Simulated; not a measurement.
# Ge3N4 (Fd-3m): G0W0 against the exchange fraction of its start

Aim: G0W0 for Ge3N4 (Fd-3m) as the exact-exchange fraction of the start is raised.

Method: G0W0 on a series of starts, plane waves, PAW.

**1. The structure**

It takes space group Fd-3m (No. 227, cubic). The conventional cell has a = 8.309 Å, b = 8.309 Å, c = 8.309 Å, α = 90.00°, β = 90.00°, γ = 90.00°. Nearest to Ge lie 6 N at 2.01 Å. Ge has 4 N at 1.92 Å nearest. N has 4 Ge at 1.92 to 2.01 Å nearest. Farther neighbours and most contacts between anions are not listed.

Structure file:

```xyz
14
Lattice="0.0000 4.1546 4.1546 4.1546 0.0000 4.1546 4.1546 4.1546 0.0000" Properties=species:S:1:pos:R:3 pbc="T T T"
Ge    5.1932    5.1932    5.1932
Ge    5.1932    3.1159    3.1159
Ge    3.1159    3.1159    5.1932
Ge    3.1159    5.1932    3.1159
Ge    0.0000    0.0000    0.0000
Ge    2.0773    2.0773    2.0773
N     3.1840    3.1840    3.1840
N     7.2023    5.2613    5.2613
N     5.1251    5.1251    3.1840
N     5.2613    7.2023    5.2613
N     3.1840    5.1251    5.1251
N     7.2023    7.2023    7.2023
N     5.1251    3.1840    5.1251
N     5.2613    5.2613    7.2023
```

The cell and positions come from the Crystallography Open Database and are kept as given unless a step says otherwise. This is not the form that Ge3N4 usually takes at ambient conditions.

**2. Start PBE**

G0W0 replaces the xc potential by the self-energy, built once from these orbitals. Only a window of levels is corrected, while the sums run over the empty bands that the input names. This step takes PAW set soft_1 files.

This step: G0W0 on PBE, plane waves, PAW; PAW set soft_1.

Input file input.yaml:

```yaml
crystal:
  lattice:
    - [0.0, 4.15455, 4.15455]
    - [4.15455, 0.0, 4.15455]
    - [4.15455, 4.15455, 0.0]
  atoms:
    - { symbol: Ge, position: [0.625, 0.625, 0.625] }
    - { symbol: Ge, position: [0.125, 0.625, 0.625] }
    - { symbol: Ge, position: [0.625, 0.625, 0.125] }
    - { symbol: Ge, position: [0.625, 0.125, 0.625] }
    - { symbol: Ge, position: [0.0, 0.0, 0.0] }
    - { symbol: Ge, position: [0.25, 0.25, 0.25] }
    - { symbol: "N", position: [0.3832, 0.3832, 0.3832] }
    - { symbol: "N", position: [0.3996, 0.8668, 0.8668] }
    - { symbol: "N", position: [0.3832, 0.3832, 0.8504] }
    - { symbol: "N", position: [0.8668, 0.3996, 0.8668] }
    - { symbol: "N", position: [0.8504, 0.3832, 0.3832] }
    - { symbol: "N", position: [0.8668, 0.8668, 0.8668] }
    - { symbol: "N", position: [0.3832, 0.8504, 0.3832] }
    - { symbol: "N", position: [0.8668, 0.8668, 0.3996] }
kpoints:
  mp_grid: { grid: [4, 4, 4] }
hamiltonian:
  xc: pbe
  pseudopotentials: { kind: paw, paw: { folder: soft_1 } }
scf:
  occupations: { method: fixed }
gw:
  n_empty_bands: 598
  ecut_chi: 150.0
  qp_bands: [v4, c4]
  qp_kpoints: band_edges
  screening: { model: contour_deformation }
```

Command:

```bash
$ dft run input.yaml --threads 3 --pin off --max-ram 92160MiB --backend cuda --events-out ev --progress --plain --runs-dir out --devices 1 --max-vram 13GiB
```

Numbers of over 12 decimals in the logs are rounded to 6 here.

The log of the run:

```text
GPUs: using 1 of 1 available (devices: 1).
Engine: dft, x86_64-unknown-linux-gnu
Pseudopotentials: kind: paw
Pseudopotential: Ge, paw, valence charge 14, recommended cutoff 420 eV (normal), soft_1/Ge.paw
Pseudopotential: N, paw, valence charge 5, recommended cutoff 420 eV (normal), soft_1/N.paw
Functional definition: PBE
  parameter kappa = 0.804
  parameter beta = 0.066725
  exchange = pbe_x(kappa = kappa, mu = beta*pi^2/3)
  correlation = pbe_c(beta = beta)
device memory: the entry about to start is reckoned to put 3.7 GiB on a device that reports 31.6 GiB free (of which the cap on the GPU budget leaves the run 13.0 GiB)
GPU FFT provider: cuFFT
GPU libraries: cuBLAS 13.8.2, cuFFT 12.4.0, cuSOLVER 12.3.4
Crystal: 14 atoms, lattice volume = 143.417 Å³
Basis set: ecut = 420 eV, 2741 PW (Γ)
Bands: 76, of which v1, the nominal top of the filled ones, is band 62 counted from 1 (61 counted from 0)
Symmetry: 48 space group operations
Space group: Fd-3m (ITA 227), of the structure as read, at distance tolerance 5.2e-5 Å
k-points: 8 of 64
Non-local potential: Ge, projectors of the file, l = 0: 2, l = 1: 2, l = 2: 3, l = 3: 1
Non-local potential: N, projectors of the file, l = 0: 2, l = 1: 2, l = 2: 1
PAW form: soft (Blöchl's): semilocal exchange-correlation on the pseudo side does not see the compensation charge
PAW one-centre angular grid: Ge, 590 points (default); XC on 64 Gauss nodes
PAW one-centre angular grid: N, 110 points (default); XC on 64 Gauss nodes
Initial density: superposition of atomic densities (chi_scale 0.1, normalization cell, long waves kept (reshape's long-wave potential 0.00 eV rms))
Initial wavefunctions: pseudopotential atomic-orbital guess
GPU buffer pool allocated for 64000 grid points (all kernels)
GPU transforms: local potential and band sums: pruned to the plane-wave sphere, on 40×40×40
Functional: x = pbe(κ = 0.804, μ = 0.219515), c = pbe(β = 0.066725)
SCF iter   1: F=—  HF=-28845.717235 eV  |F-HF|=—  |Δ(HF+E_count)|=         —  Δρ=1.20e-1  dr2=1.86e1  ethr=3.10e-3  ⟨swp⟩=4.9  Hψ=2006  notcnv=0  defer=88
preconditioner: auto → Resta (q_TF=auto, 2.663 Å⁻¹)  ε∞=3.6  [insulator: Δε(μ)=2.795 eV  Ē_g=21.534 eV  n_scr=58 (ndim 8)  ℏωp=34.5 eV  f_vac=0.000  ε∞_Penn≈3.6]
SCF iter   2: F=—  HF=-28840.770424 eV  |F-HF|=—  |Δ(HF+E_count)|=    4.95e0  Δρ=4.57e-2  dr2=1.52e0  ethr=3.10e-3  ⟨swp⟩=2.9  Hψ=1024  notcnv=0  defer=85
SCF iter   3: F=—  HF=-28840.606759 eV  |F-HF|=—  |Δ(HF+E_count)|=   1.64e-1  Δρ=2.02e-2  dr2=3.22e-1  ethr=1.23e-3  ⟨swp⟩=2.1  Hψ=729  notcnv=0  defer=91
SCF iter   4: F=—  HF=-28840.602165 eV  |F-HF|=—  |Δ(HF+E_count)|=   4.59e-3  Δρ=2.91e-3  dr2=1.26e-2  ethr=2.60e-4  ⟨swp⟩=3.0  Hψ=1066  notcnv=0  defer=91
SCF iter   5: F=—  HF=-28840.595381 eV  |F-HF|=—  |Δ(HF+E_count)|=   6.78e-3  Δρ=1.58e-3  dr2=2.78e-3  ethr=1.02e-5  ⟨swp⟩=2.0  Hψ=1064  notcnv=0  defer=93
SCF iter   6: F=—  HF=-28840.597899 eV  |F-HF|=—  |Δ(HF+E_count)|=   2.52e-3  Δρ=2.23e-4  dr2=6.60e-5  ethr=2.24e-6  ⟨swp⟩=2.1  Hψ=854  notcnv=0  defer=93
SCF iter   7: F=—  HF=-28840.597990 eV  |F-HF|=—  |Δ(HF+E_count)|=   9.18e-5  Δρ=4.84e-5  dr2=2.48e-6  ethr=5.32e-8  ⟨swp⟩=2.0  Hψ=1095  notcnv=0  defer=69
SCF iter   8: F=—  HF=-28840.597995 eV  |F-HF|=—  |Δ(HF+E_count)|=   4.84e-6  Δρ=8.50e-6  dr2=9.45e-8  ethr=8.06e-11  ⟨swp⟩=13.8  Hψ=2826  notcnv=0
SCF iter   9: F=-28840.597995 eV  HF=-28840.597995 eV  |F-HF|=1.44e-8  |Δ(HF+E_count)|=   5.80e-8  Δρ=4.88e-6  dr2=2.53e-8  ethr=7.62e-11  ⟨swp⟩=3.4  Hψ=1616  notcnv=0
SCF 1 converged in 9 iterations: F = -28840.597995 eV  dr2 = 2.53e-8
[...]
device memory: the entry about to start is reckoned to put 4.7 GiB on a device that reports 31.4 GiB free (of which the cap on the GPU budget leaves the run 13.0 GiB)
NSCF: frozen V_eff on 8 k-points
[...]
device memory: the entry about to start is reckoned to put 5.7 GiB on a device that reports 31.5 GiB free (of which the cap on the GPU budget leaves the run 13.0 GiB)
NSCF: frozen V_eff on 8 k-points
G₀W₀ screening: q 1/8
[... further progress lines ...]
device memory: the entry about to start is reckoned to put 1.1 GiB on a device that reports 38.5 GiB free (of which the cap on the GPU budget leaves the run 13.0 GiB)
NSCF: frozen V_eff on 1 k-points
SCF converged after 9 iterations
Free energy (F): -28840.597995 eV
Harris-Foulkes:  -28840.597995 eV  (|F-HF|=1.44e-8)
Internal energy: -28840.597995 eV  (E = F + TS)
E sigma→0 (E₀):  -28840.597995 eV
Fermi energy:    11.533242 eV
--- Per-component energies (eV) ---
  E_band       = -425.909896
  E_kinetic    = 1593.269986
  E_local      = -12630.853098  (includes V_loc(G=0)·N_el)
  E_nonlocal   = 1625.032789
  E_hartree    = 5980.357031
  E_xc         = -899.697001
  E_vxc        = -988.562727  (∫ρ·V_xc dr)
  E_paw        = -13148.008494  (= ΣΔE_a)
  E_vpaw       = -1985.516759  (= ΣTr[D̂ρ^β])
  E_aug_tail   = 0.007223  (compensation charges beyond the density's cutoff)
  E_ewald      = -11360.706431
  E_smearing   = -0.000000  (= −TS)
  E_closure    = -0.000000  (closes the sum)
  Σ components = -28840.597995   (vs F -28840.597995, Δ=0.00e0)
--- Band table (eV; the first three rows and the last of 8) ---
  k-point 0: bands = [... 58 lower, 11.2276, 11.5270, 11.5270, 11.5270, 13.4215, 13.6668, 13.6668, 13.6668, ... 10 higher]
  k-point 1: bands = [... 58 lower, 10.9607, 11.2722, 11.4368, 11.4368, 14.1835, 14.6319, 14.6319, 14.9232, ... 10 higher]
  k-point 2: bands = [... 58 lower, 10.8562, 10.9811, 11.4378, 11.4378, 15.0646, 15.1653, 16.2452, 16.2452, ... 10 higher]
  k-point 7: bands = [... 58 lower, 10.3776, 10.3776, 11.1241, 11.1241, 16.5868, 16.5868, 17.1341, 17.1341, ... 10 higher]
--- G₀W₀: contour deformation, 7 samples at zero and on the imaginary axis and 2 off it, 64 q-points, 598 empty bands' worth ---
  eigenvalues of the whole cell's RPA ε∞ on this k-mesh (on a slab, of 1 + 4πα/V) = 7.0369, 7.0369, 7.0369; static W/v taken at q = 0 is 0.142108
  gw.qp_kpoints: band_edges: 8 of 8 stored k-points solved, in 1 pass; an edge of the gap read off the rows below is read off those points alone
    ik  band        ε_KS         Σx   Σc(E_QP)       V_xc       Z   E_QP_lin       E_QP  E_QP is
     0    59     11.2276   -22.4611     3.1376   -18.8377  0.7674    10.7392    10.7418  root
     0    60     11.5270   -22.2547     3.0832   -18.7061  0.7677    11.0593    11.0616  root
     0    61     11.5270   -22.2547     3.0832   -18.7061  0.7677    11.0593    11.0616  root
     0    62     11.5270   -22.2547     3.0832   -18.7061  0.7677    11.0593    11.0616  root
     0    63     13.4215   -14.4386    -3.8953   -18.9904  0.8000    14.0810    14.0781  root
     0    64     13.6668   -10.8905    -3.8742   -15.1281  0.8152    14.0311    14.0303  root
     0    65     13.6668   -10.8905    -3.8742   -15.1281  0.8152    14.0311    14.0303  root
     0    66     13.6668   -10.8905    -3.8742   -15.1281  0.8152    14.0311    14.0303  root
     1    59     10.9607   -21.9295     3.0311   -18.4017  0.7689    10.4613    10.4640  root
     1    60     11.2722   -22.0400     3.1351   -18.4114  0.7669    10.7759    10.7786  root
     1    61     11.4368   -22.2736     3.0246   -18.7889  0.7684    10.9745    10.9767  root
     1    62     11.4368   -22.2736     3.0246   -18.7889  0.7684    10.9745    10.9767  root
     1    63     14.1835   -11.6630    -4.0678   -16.2181  0.8095    14.6726    14.6709  root
     1    64     14.6319   -10.9496    -4.1157   -15.5092  0.8106    15.0772    15.0757  root
[...]
7    62     11.1241   -21.9690     3.0660   -18.4044  0.7679    10.6227    10.6255  root
     7    63     16.5868   -12.8601    -4.9632   -18.6900  0.7765    17.4632    17.4534  root
     7    64     16.5868   -12.8601    -4.9632   -18.6900  0.7765    17.4632    17.4534  root
     7    65     17.1341   -13.1267    -4.9357   -18.9230  0.7849    18.0034    17.9947  root
     7    66     17.1341   -13.1267    -4.9357   -18.9230  0.7849    18.0034    17.9947  root
```

Elapsed: 84 s, on 1 × NVIDIA H100 80GB HBM3 (shared by 6 runs) with 3 threads of AMD EPYC 7R13 (Zen 3), shared host; peak memory 2.1 GiB; 2.2 min of CPU time.

In the SCF lines HF is the Harris–Foulkes energy and dr2 the Hartree energy of the density residual, in eV; the loop may stop once dr2 is under the threshold and the program's other checks hold. Hψ counts applications of the Hamiltonian.

Numbers from this step:

- bands summed: 660
- RPA ε∞ on this mesh (eigenvalues): 7.037, 7.037, 7.037
- plane waves in the screening matrix: 609
- q-points in the mesh: 64
- G0W0 gap on the mesh: 2.937 eV
- k of the valence top: 0, 0.25, -0.25
- k of the conduction bottom: 0, 0, 0
- starting gap on the mesh: 1.888 eV
- Z at the valence top: 0.7693
- Z at the conduction bottom: 0.8152
- least direct G0W0 gap on the computed points: 2.969 eV

The gap on the mesh goes from 1.89 eV to 2.94 eV, a correction of +1.05 eV, though a band edge has moved to another state.

**3. Start PBE with 10 % exact exchange**

The share of exact exchange in the start is moved, to follow start and result together. These starts are built on PBE, whatever the semilocal base run was.

This step: G0W0 on PBE (exact-exchange fraction 0.1), plane waves, PAW; PAW set soft_1.

Changes to input.yaml since step 2:

```diff
@@ -23,3 +23,3 @@
 hamiltonian:
-  xc: pbe
+  xc: { exchange: pbe, correlation: pbe, exx: { coeff: 0.1 } }
   pseudopotentials: { kind: paw, paw: { folder: soft_1 } }
```

The log of the run:

```text
GPUs: using 1 of 1 available (devices: 1).
[...]
davidson cushion auto → on  (no smearing: the cushion is to keep the highest requested band from converging to the state above it; pin scf.eigensolver.cushion to override)
[...]
GPU FFT provider: cuFFT
GPU libraries: cuBLAS 13.8.2, cuFFT 12.4.0, cuSOLVER 12.3.4
Crystal: 14 atoms, lattice volume = 143.417 Å³
Basis set: ecut = 420 eV, 2741 PW (Γ)
Bands: 76, of which v1, the nominal top of the filled ones, is band 62 counted from 1 (61 counted from 0)
Symmetry: 48 space group operations
[...]
k-points: 8 of 64
[...]
GPU buffer pool allocated for 64000 grid points (all kernels)
[...]
SCF iter   1: F=—  HF=-28845.636545 eV  |F-HF|=—  |Δ(HF+E_count)|=         —  Δρ=1.20e-1  dr2=1.87e1  ethr=1.00e-1  ⟨swp⟩=4.1  Hψ=1848  notcnv=0
[...]
0    59     10.7386   -22.4535     2.9994   -19.2707  0.7848    10.5549    10.5552  root
     0    60     11.0487   -22.2529     2.9511   -19.1341  0.7851    10.8807    10.8810  root
     0    61     11.0487   -22.2529     2.9511   -19.1341  0.7851    10.8807    10.8810  root
     0    62     11.0487   -22.2529     2.9511   -19.1341  0.7851    10.8807    10.8810  root
     0    63     13.7389   -14.1937    -3.8783   -18.5512  0.8154    14.2193    14.2181  root
     0    64     13.9378   -10.6388    -3.8440   -14.6867  0.8301    14.1419    14.1416  root
     0    65     13.9378   -10.6388    -3.8440   -14.6867  0.8301    14.1419    14.1416  root
     0    66     13.9378   -10.6388    -3.8440   -14.6867  0.8301    14.1419    14.1416  root
[...]
7    63     17.0370   -12.6828    -4.8111   -18.1005  0.7954    17.6469    17.6435  root
     7    64     17.0370   -12.6828    -4.8111   -18.1005  0.7954    17.6469    17.6435  root
     7    65     17.5832   -12.9490    -4.8039   -18.3550  0.8024    18.1885    18.1853  root
     7    66     17.5832   -12.9490    -4.8039   -18.3550  0.8024    18.1885    18.1853  root
[key lines of the parts left out:]
Free energy (F): -28842.566323 eV
Fermi energy:    11.069489 eV
```

Wall time 2.8 min (1 × NVIDIA H100 80GB HBM3 (shared by 6 runs) with 3 threads); peak memory 2.6 GiB.

Numbers from this step:

| Quantity | Value |
| --- | --- |
| bands summed | 660 |
| RPA ε∞ on this mesh (eigenvalues) | 6.057, 6.057, 6.057 |
| plane waves in the screening matrix | 609 |
| q-points in the mesh | 64 |
| G0W0 gap on the mesh | 3.223 eV |
| k of the valence top | 0, 0.25, -0.25 |
| k of the conduction bottom | 0, 0, 0 |
| starting gap on the mesh | 2.669 eV |
| Z at the valence top | 0.7865 |
| Z at the conduction bottom | 0.8301 |
| least direct G0W0 gap on the computed points | 3.261 eV |

Against the run with 4×4×4 mesh, 598 empty bands, screening to 150 eV, PAW set soft_1 files on PBE, the gap moves by +0.29 eV, while the start moved by +0.78 eV.

**4. Start PBE with 20 % exact exchange**

This step: G0W0 on PBE (exact-exchange fraction 0.2), plane waves, PAW; PAW set soft_1.

Changes to input.yaml since step 3:

```diff
@@ -23,3 +23,3 @@
 hamiltonian:
-  xc: { exchange: pbe, correlation: pbe, exx: { coeff: 0.1 } }
+  xc: { exchange: pbe, correlation: pbe, exx: { coeff: 0.2 } }
   pseudopotentials: { kind: paw, paw: { folder: soft_1 } }
```

The log of the run:

```text
GPUs: using 1 of 1 available (devices: 1).
[...]
GPU FFT provider: cuFFT
GPU libraries: cuBLAS 13.8.2, cuFFT 12.4.0, cuSOLVER 12.3.4
Crystal: 14 atoms, lattice volume = 143.417 Å³
Basis set: ecut = 420 eV, 2741 PW (Γ)
Bands: 76, of which v1, the nominal top of the filled ones, is band 62 counted from 1 (61 counted from 0)
Symmetry: 48 space group operations
[...]
k-points: 8 of 64
[...]
0    65     14.2207   -10.4051    -3.8053   -14.2423  0.8427    14.2526    14.2526  root
     0    66     14.2207   -10.4051    -3.8053   -14.2423  0.8427    14.2526    14.2526  root
[...]
7    63     17.4931   -12.5062    -4.6730   -17.5048  0.8114    17.8194    17.8187  root
     7    64     17.4931   -12.5062    -4.6730   -17.5048  0.8114    17.8194    17.8187  root
     7    65     18.0404   -12.7730    -4.6826   -17.7777  0.8170    18.3632    18.3625  root
     7    66     18.0404   -12.7730    -4.6826   -17.7777  0.8170    18.3632    18.3625  root
[key lines of the parts left out:]
Free energy (F): -28844.721703 eV
Fermi energy:    10.594620 eV
```

Run time: 3.2 min. Hardware: 1 × NVIDIA H100 80GB HBM3 (shared by 6 runs) with 3 threads; peak memory 2.6 GiB.

Numbers from this step:

```
bands summed                                 : 660
RPA ε∞ on this mesh (eigenvalues)            : 5.352, 5.352, 5.352
plane waves in the screening matrix          : 609
G0W0 gap on the mesh                         : 3.495 eV
k of the valence top                         : 0, 0.25, -0.25
k of the conduction bottom                   : 0, 0, 0
starting gap on the mesh                     : 3.485 eV
least direct G0W0 gap on the computed points : 3.538 eV
```

Against the run with 4×4×4 mesh, 598 empty bands, screening to 150 eV, PAW set soft_1 files on PBE with 10 % exact exchange, the gap moves by +0.27 eV, while the start moved by +0.82 eV.

**5. Start PBE with 35 % exact exchange**

This step: G0W0 on PBE (exact-exchange fraction 0.35), plane waves, PAW; PAW set soft_1.

Changes to input.yaml since step 4:

```diff
@@ -23,3 +23,3 @@
 hamiltonian:
-  xc: { exchange: pbe, correlation: pbe, exx: { coeff: 0.2 } }
+  xc: { exchange: pbe, correlation: pbe, exx: { coeff: 0.35 } }
   pseudopotentials: { kind: paw, paw: { folder: soft_1 } }
```

The log of the run:

```text
GPUs: using 1 of 1 available (devices: 1).
[...]
GPU FFT provider: cuFFT
GPU libraries: cuBLAS 13.8.2, cuFFT 12.4.0, cuSOLVER 12.3.4
Crystal: 14 atoms, lattice volume = 143.417 Å³
Basis set: ecut = 420 eV, 2741 PW (Γ)
Bands: 76, of which v1, the nominal top of the filled ones, is band 62 counted from 1 (61 counted from 0)
Symmetry: 48 space group operations
[...]
k-points: 8 of 64
[...]
0    65     14.6643   -10.0801    -3.7356   -13.5704  0.8586    14.4193    14.4190  root
     0    66     14.6643   -10.0801    -3.7356   -13.5704  0.8586    14.4193    14.4190  root
[...]
7    63     18.1863   -12.2422    -4.4827   -16.6017  0.8315    18.0632    18.0631  root
     7    64     18.1863   -12.2422    -4.4827   -16.6017  0.8315    18.0632    18.0631  root
     7    65     18.7400   -12.5067    -4.5118   -16.8901  0.8357    18.6118    18.6117  root
     7    66     18.7400   -12.5067    -4.5118   -16.8901  0.8357    18.6118    18.6117  root
[key lines of the parts left out:]
Free energy (F): -28848.289569 eV
Fermi energy:    9.862805 eV
```

Run time: 2.6 min. Hardware: 1 × NVIDIA H100 80GB HBM3 (shared by 6 runs) with 3 threads; peak memory 2.6 GiB; 4 min of CPU time.

This step gave:

* bands summed: 660
* RPA ε∞ on this mesh (eigenvalues): 4.590, 4.590, 4.590
* plane waves in the screening matrix: 609
* G0W0 gap on the mesh: 3.882 eV
* k of the valence top: 0, 0.25, -0.25
* k of the conduction bottom: 0, 0, 0
* starting gap on the mesh: 4.763 eV
* least direct G0W0 gap on the computed points: 3.931 eV

Against the run with 4×4×4 mesh, 598 empty bands, screening to 150 eV, PAW set soft_1 files on PBE with 20 % exact exchange, the gap moves by +0.39 eV, while the start moved by +1.28 eV.

(Part 1 of 2 ends here.)

[Paths, hosts, dates, memory and timing lines, banners, echoed tables and standing remarks are left out of the program output.]

[Logs are printed without paths, hosts, clocks, repeated set-up lines and the standing remarks that a program may print on its own settings, such as how far it seeks lower states.]

[Runs of the session that timed out or met a known fault of the program may be left out.]

[Cells called generated may have been cut or substituted from an entry of the Crystallography Open Database or the Materials Project.]

[Hosts, paths, dates, database ids (printed as entryN), source tags and the programs' standing remarks are cut or masked in the printed files.]
